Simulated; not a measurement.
# Where S_N puts its levels in the gap of Li9S3N (Pm-3m)

Wanted: the transition levels of a antisite in Li9S3N (Pm-3m), from a cell of 104 host atoms with 1 N taken out and 1 S put in.

Calculated with an electronic-structure code; place-levels on PBEsol runs: charge-transition levels and formation energies with image-charge correction and potential alignment at the atomic sites.

**1. Set-up**

The cell holds 104 atoms: 72 Li, 25 S and 7 N. Cell: a = 10.909 Å, b = 10.909 Å, c = 10.909 Å, α = 90.0°, β = 90.0°, γ = 90.0°. It derives from Li9S3N (space group Pm-3m). Nearest the centre at fractional (0.500, 0.500, 0.500): S104 at 0.00 Å, Li3 at 2.05 Å, Li27 at 2.05 Å, Li19 at 2.05 Å, Li60 at 2.05 Å, Li93 at 2.05 Å, Li69 at 2.05 Å, Li44 at 2.05 Å.

The host's dielectric constants go in as inputs: 4.54 for the electrons alone, 11.18 with the ions, from a response run on this crystal (DFPT, PBEsol) at that run's own cell.

The cell's shortest repeat is 10.9 Å.

**2. What was run first**

A transition level is the Fermi level at which two charge states cost the same, so each charge needs its own total energy, at its own relaxed structure.

Random displacements of about 0.05 Å break the site symmetry at the start, so that the relaxation can reach a distorted minimum if there is one. Forces are taken at one point at (¼, ¼, ¼). The cell holds 1 electron fewer than the neutral one, with a uniform background that keeps it neutral on the whole.

The sampling was tested on the host first: at the k-points planned (1x1x1 shifted 0.25 0.25 0.25) its energy lies 0.000 eV an atom from the dense-mesh value, under the bound of 0.02 eV set for this test; that bounds the host's error, not the defect's.

One state's input; the others differ in charge, spin, start and seed, and in occupations where the table says so.

The input, qp1.relax/input.yaml:

```yaml
crystal:
  lattice:
    - [10.90945604, 0.0, 0.0]
    - [0.0, 10.90945604, 0.0]
    - [0.0, 0.0, 10.90945604]
  atoms:
    - { symbol: Li, position: [0.39151863, 0.10848137, 0.39151863] }
    - { symbol: Li, position: [0.10848137, 0.10848137, 0.10848137] }
    - { symbol: Li, position: [0.39151863, 0.39151863, 0.39151863] }
    - { symbol: Li, position: [0.10848137, 0.39151863, 0.10848137] }
    - { symbol: Li, position: [0.39151863, 0.10848137, 0.10848137] }
    - { symbol: Li, position: [0.39151863, 0.39151863, 0.10848137] }
    - { symbol: Li, position: [0.25, 0.25, 0.25] }
    - { symbol: Li, position: [0.10848137, 0.39151863, 0.39151863] }
    - { symbol: Li, position: [0.10848137, 0.10848137, 0.39151863] }
    - { symbol: S, position: [0.25, 0.25, 0.0] }
    - { symbol: S, position: [0.0, 0.25, 0.25] }
    - { symbol: S, position: [0.25, 0.0, 0.25] }
    - { symbol: "N", position: [0.0, 0.0, 0.0] }
    - { symbol: Li, position: [0.39151863, 0.10848137, 0.89151863] }
    - { symbol: Li, position: [0.10848137, 0.10848137, 0.60848137] }
    - { symbol: Li, position: [0.39151863, 0.39151863, 0.89151863] }
    - { symbol: Li, position: [0.10848137, 0.39151863, 0.60848137] }
    - { symbol: Li, position: [0.39151863, 0.10848137, 0.60848137] }
    - { symbol: Li, position: [0.39151863, 0.39151863, 0.60848137] }
    - { symbol: Li, position: [0.25, 0.25, 0.75] }
    - { symbol: Li, position: [0.10848137, 0.39151863, 0.89151863] }
    - { symbol: Li, position: [0.10848137, 0.10848137, 0.89151863] }
    - { symbol: S, position: [0.25, 0.25, 0.5] }
    - { symbol: S, position: [0.0, 0.25, 0.75] }
    - { symbol: S, position: [0.25, 0.0, 0.75] }
    - { symbol: "N", position: [0.0, 0.0, 0.5] }
    - { symbol: Li, position: [0.39151863, 0.60848137, 0.39151863] }
    - { symbol: Li, position: [0.10848137, 0.60848137, 0.10848137] }
    - { symbol: Li, position: [0.39151863, 0.89151863, 0.39151863] }
    - { symbol: Li, position: [0.10848137, 0.89151863, 0.10848137] }
    - { symbol: Li, position: [0.39151863, 0.60848137, 0.10848137] }
    - { symbol: Li, position: [0.39151863, 0.89151863, 0.10848137] }
    - { symbol: Li, position: [0.25, 0.75, 0.25] }
    - { symbol: Li, position: [0.10848137, 0.89151863, 0.39151863] }
    - { symbol: Li, position: [0.10848137, 0.60848137, 0.39151863] }
    - { symbol: S, position: [0.25, 0.75, 0.0] }
    - { symbol: S, position: [0.0, 0.75, 0.25] }
    - { symbol: S, position: [0.25, 0.5, 0.25] }
    - { symbol: "N", position: [0.0, 0.5, 0.0] }
    - { symbol: Li, position: [0.39151863, 0.60848137, 0.89151863] }
    - { symbol: Li, position: [0.10848137, 0.60848137, 0.60848137] }
    - { symbol: Li, position: [0.39151863, 0.89151863, 0.89151863] }
    - { symbol: Li, position: [0.10848137, 0.89151863, 0.60848137] }
    - { symbol: Li, position: [0.39151863, 0.60848137, 0.60848137] }
    - { symbol: Li, position: [0.39151863, 0.89151863, 0.60848137] }
    - { symbol: Li, position: [0.25, 0.75, 0.75] }
    - { symbol: Li, position: [0.10848137, 0.89151863, 0.89151863] }
    - { symbol: Li, position: [0.10848137, 0.60848137, 0.89151863] }
    - { symbol: S, position: [0.25, 0.75, 0.5] }
    - { symbol: S, position: [0.0, 0.75, 0.75] }
    - { symbol: S, position: [0.25, 0.5, 0.75] }
    - { symbol: "N", position: [0.0, 0.5, 0.5] }
    - { symbol: Li, position: [0.89151863, 0.10848137, 0.39151863] }
    - { symbol: Li, position: [0.60848137, 0.10848137, 0.10848137] }
    - { symbol: Li, position: [0.89151863, 0.39151863, 0.39151863] }
    - { symbol: Li, position: [0.60848137, 0.39151863, 0.10848137] }
    - { symbol: Li, position: [0.89151863, 0.10848137, 0.10848137] }
    - { symbol: Li, position: [0.89151863, 0.39151863, 0.10848137] }
    - { symbol: Li, position: [0.75, 0.25, 0.25] }
    - { symbol: Li, position: [0.60848137, 0.39151863, 0.39151863] }
    - { symbol: Li, position: [0.60848137, 0.10848137, 0.39151863] }
    - { symbol: S, position: [0.75, 0.25, 0.0] }
    - { symbol: S, position: [0.5, 0.25, 0.25] }
    - { symbol: S, position: [0.75, 0.0, 0.25] }
    - { symbol: "N", position: [0.5, 0.0, 0.0] }
    - { symbol: Li, position: [0.89151863, 0.10848137, 0.89151863] }
    - { symbol: Li, position: [0.60848137, 0.10848137, 0.60848137] }
    - { symbol: Li, position: [0.89151863, 0.39151863, 0.89151863] }
    - { symbol: Li, position: [0.60848137, 0.39151863, 0.60848137] }
    - { symbol: Li, position: [0.89151863, 0.10848137, 0.60848137] }
    - { symbol: Li, position: [0.89151863, 0.39151863, 0.60848137] }
    - { symbol: Li, position: [0.75, 0.25, 0.75] }
    - { symbol: Li, position: [0.60848137, 0.39151863, 0.89151863] }
    - { symbol: Li, position: [0.60848137, 0.10848137, 0.89151863] }
    - { symbol: S, position: [0.75, 0.25, 0.5] }
    - { symbol: S, position: [0.5, 0.25, 0.75] }
    - { symbol: S, position: [0.75, 0.0, 0.75] }
    - { symbol: "N", position: [0.5, 0.0, 0.5] }
    - { symbol: Li, position: [0.89151863, 0.60848137, 0.39151863] }
    - { symbol: Li, position: [0.60848137, 0.60848137, 0.10848137] }
    - { symbol: Li, position: [0.89151863, 0.89151863, 0.39151863] }
    - { symbol: Li, position: [0.60848137, 0.89151863, 0.10848137] }
    - { symbol: Li, position: [0.89151863, 0.60848137, 0.10848137] }
    - { symbol: Li, position: [0.89151863, 0.89151863, 0.10848137] }
    - { symbol: Li, position: [0.75, 0.75, 0.25] }
    - { symbol: Li, position: [0.60848137, 0.89151863, 0.39151863] }
    - { symbol: Li, position: [0.60848137, 0.60848137, 0.39151863] }
    - { symbol: S, position: [0.75, 0.75, 0.0] }
    - { symbol: S, position: [0.5, 0.75, 0.25] }
    - { symbol: S, position: [0.75, 0.5, 0.25] }
    - { symbol: "N", position: [0.5, 0.5, 0.0] }
    - { symbol: Li, position: [0.89151863, 0.60848137, 0.89151863] }
    - { symbol: Li, position: [0.60848137, 0.60848137, 0.60848137] }
    - { symbol: Li, position: [0.89151863, 0.89151863, 0.89151863] }
    - { symbol: Li, position: [0.60848137, 0.89151863, 0.60848137] }
    - { symbol: Li, position: [0.89151863, 0.60848137, 0.60848137] }
    - { symbol: Li, position: [0.89151863, 0.89151863, 0.60848137] }
    - { symbol: Li, position: [0.75, 0.75, 0.75] }
    - { symbol: Li, position: [0.60848137, 0.89151863, 0.89151863] }
    - { symbol: Li, position: [0.60848137, 0.60848137, 0.89151863] }
    - { symbol: S, position: [0.75, 0.75, 0.5] }
    - { symbol: S, position: [0.5, 0.75, 0.75] }
    - { symbol: S, position: [0.75, 0.5, 0.75] }
    - { symbol: S, position: [0.5, 0.5, 0.5] }
  host:
    repeats: [2, 2, 2]
    atoms:
      - { symbol: Li, position: [0.78303726, 0.21696274, 0.78303726] }
      - { symbol: Li, position: [0.21696274, 0.21696274, 0.21696274] }
      # ... 11 more atoms of the perfect host
total_charge: 1
basis:
  ecutwfc: 420
  xc_grid: 2
hamiltonian:
  xc: pbesol
kpoints:
  mp_grid: { grid: [1, 1, 1], shift: [0.25, 0.25, 0.25] }
scf:
  occupations: { method: fixed }
  max_iter: 60
output:
  forces: true
  charged_corrections:
    epsilon: 4.54
    static_epsilon: 11.18
    defect_position: [0.5, 0.5, 0.5]
relax:
  f_tol: 0.02
  max_steps: 80
  random_displacement: { amplitude: 0.05, seed: 7851 }
checkpoint:
  write: "../qp1.relax.run"
  compress: false
  write_wavefunctions: true
  write_every: 100000
```

Command:

```console
dft run input.yaml --threads 4 --pin off --max-ram 7536MiB --backend cpu --events-out ev --progress --plain --runs-dir out
```

Defect states can disperse in a cell of this size, so the energy is taken again at a 2×2×2 shifted mesh, on the relaxed structure.

The run of this state that the levels use, under PBEsol:

The input, qp1.point/input.yaml:

```yaml
crystal:
  checkpoint: "../qp1.relax.run"
  host: checkpoint
total_charge: 1
basis:
  ecutwfc: 420
  xc_grid: 2
hamiltonian:
  xc: pbesol
kpoints:
  mp_grid: { grid: [2, 2, 2], shift: [0.5, 0.5, 0.5] }
scf:
  occupations: { method: fermi_dirac, width: 0.01 }
  max_iter: 60
output:
  forces: true
  eigenvalues: true
  charged_corrections:
    epsilon: 4.54
    static_epsilon: 11.18
    defect_position: [0.5, 0.5, 0.5]
  eigenstates: { localisation: true }
  populations: true
  band_densities: [{ bands: [v1, v1] }, { bands: [c1, c1] }]
  write_density: true
  write_potential: true
  volumetric_format: npy
  elf: true
checkpoint:
  read: "../qp1.relax.run"
  write: "../qp1.point.run"
  compress: false
  write_wavefunctions: false
  write_every: 100000
```

Relaxations under PBEsol at one point at (¼, ¼, ¼); times on 4 threads of Arm Neoverse V1, shared host:

| charge | moment (μB) | occupations | outcome | steps | largest displacement against the far atoms (Å) | time |
| --- | --- | --- | --- | --- | --- | --- |
| 0 | 1 | fixed | converged | 8 | 0.27 | 6.7 min |
| +1 | 0 | fixed | converged | 5 | 0.28 | 1.8 min |

Single points under PBEsol at a 2×2×2 shifted mesh; times on 4 threads of Arm Neoverse V1, shared host:

| charge | moment (μB) | occupations | outcome | time |
| --- | --- | --- | --- | --- |
| 0 | 1 | fermi-dirac | converged | 7 min |
| +1 | 0 | fermi-dirac | converged | 3.3 min |

Distances (Å) from S104 to the nearest atoms after relaxation with PBEsol:

| charge | moment (μB) | 1. | 2. | 3. | 4. | 5. | 6. |
| --- | --- | --- | --- | --- | --- | --- | --- |
| 0 | 1 | Li 2.32 | Li 2.32 | Li 2.32 | Li 2.32 | Li 2.32 | Li 2.32 |
| +1 | 0 | Li 2.32 | Li 2.33 | Li 2.33 | Li 2.33 | Li 2.33 | Li 2.33 |

**3. Levels against the band edges, PBEsol**

A charged cell interacts with its images and the background, and its potential has another zero than the host's. place-levels removes the first by a point-charge model, screened by the static dielectric constant since the ions have relaxed around the charge, and the second by comparing potentials at atoms far from the defect.

The host is a run of the defect-free crystal in the same cutoffs, grids and k-points, so that basis and sampling errors cancel in part in the differences. Its band edges come from a run of the primitive cell that searches the zone for them. Chemical potentials are energies per atom of N (N2 molecule) and S (S12 rings, Pnnm, not the stable S8 form), run with the same functional and cutoff.

The input, levels.point.yaml:

```yaml
host:
  run: host.point.run
  levels_from: { run: edges.point.run }
states: [q0_M1.point.run, qp1.point.run]
geometry_from:
  q0_M1.point.run: q0_M1.relax.run
  qp1.point.run: qp1.relax.run
  host.point.run: host.relax.run
chemical_potentials:
  "N":
    energy: -378.471758
    dataset: "<sha256 of the dataset>"
  S:
    energy: -884.879081
    dataset: "<sha256 of the dataset>"
epsilon: 4.54
static_epsilon: 11.18
vertical:
  - { from: qp1.point.run, to: qp1.point_neutral.run }
```

Command:

```console
dft place-levels levels.point.yaml -- --threads 4 --pin off --max-ram 7536MiB
```

Numbers of over 12 decimals in the logs are rounded to 6 here.

The log of the run:

```text
[... repeated set-up lines and file paths are left out, and long positions are rounded to six places ...]
(+1/0) 2.440 eV above the valence edge (+2.700 eV without the band-filling correction), in the conduction band
formation energy of charge +1: -3.259 eV with the Fermi level at the valence edge
formation energy of charge 0: -0.819 eV with the Fermi level at the valence edge
vertical +1 to 0: no energy, since no alignment is typed
  the change from vertical[0].from (qp1.point.run) to vertical[0].to (qp1.point_neutral.run): by its potential at epsilon 4.54 it stands at 0.500 0.500 0.500, with an rms radius of about 7.4 Å (4.3 4.3 4.3 Å across the planes of the cell's vectors); [...]
  edges by pbesol of host.levels_from (edges.point.run), its mesh sampled to repeats of 27.27 Å (the valence edge +0.075 eV and the conduction edge -0.572 eV from those of the host's own run), gap 2.365 eV; the host is sampled to repeats of 30.86 Å
  the defect's cells are sampled to repeats of 30.86 Å, like sampling
  charge +1: -39505.3828 eV with its correction of +0.268 eV, at epsilon 11.18, aligned at sites: +0.1001 eV, mean over 51 atomic sites at or beyond 5.45 Å from the defect at [0.5000, 0.5000, 0.5000], with +0.000000 for the charge's moments and without [...]
  charge 0: +0.000 eV for its dipole among its images, +0.000 omitted
  of states[1] (qp1.point.run): it parts from the run at its places by a charge that spreads by about 4.3 Å along one vector (1.9 Å or more is wide), by its potential at epsilon 4.54, taken for that of held ions (one typed too small widens it), where the cell [...]
  of states[0] (q0_M1.point.run): a band-filling correction moves a carrier to the host's band edge, which changes its energy by -0.260 eV; its displacements don't fall off away from the defect: farther atoms stand 0.028 Å off the host's places. [...]
  of vertical[0].from (qp1.point.run): its displacements don't fall off away from the defect: farther atoms stand 0.024 Å off the host's places. [...]
  vertical[0].to (qp1.point_neutral.run): levels filled in part (TS 0.014 eV): its energy is of no whole electron's
  of vertical[0].to (qp1.point_neutral.run): its displacements don't fall off away from the defect: farther atoms stand 0.024 Å off the host's places. [...]
```

The job ended after 0.29 s (4 threads of Arm Neoverse V1, shared host).

Under PBEsol the gap is 2.37 eV, (+1/0) 2.44 (outside the gap) (with band filling) eV.

(Part 1 of 2 ends here.)

[Logs are printed without paths, hosts, clocks, repeated set-up lines and the standing remarks that a program may print on its own settings, such as how far it seeks lower states.]

[Hosts, paths, dates, database ids (printed as entryN), source tags and the programs' standing remarks are cut or masked in the printed files.]

[Where a table of states has a column of steps, it counts the stored structures, which are thinned; the runs took as many ionic steps or more.]

[A defect's name tells the site on which it was built; relaxed atoms can leave that site.]

[For some hosts the program warned that the k-mesh of the response run may be too coarse for force constants and the static dielectric constant; such warnings are not shown here.]
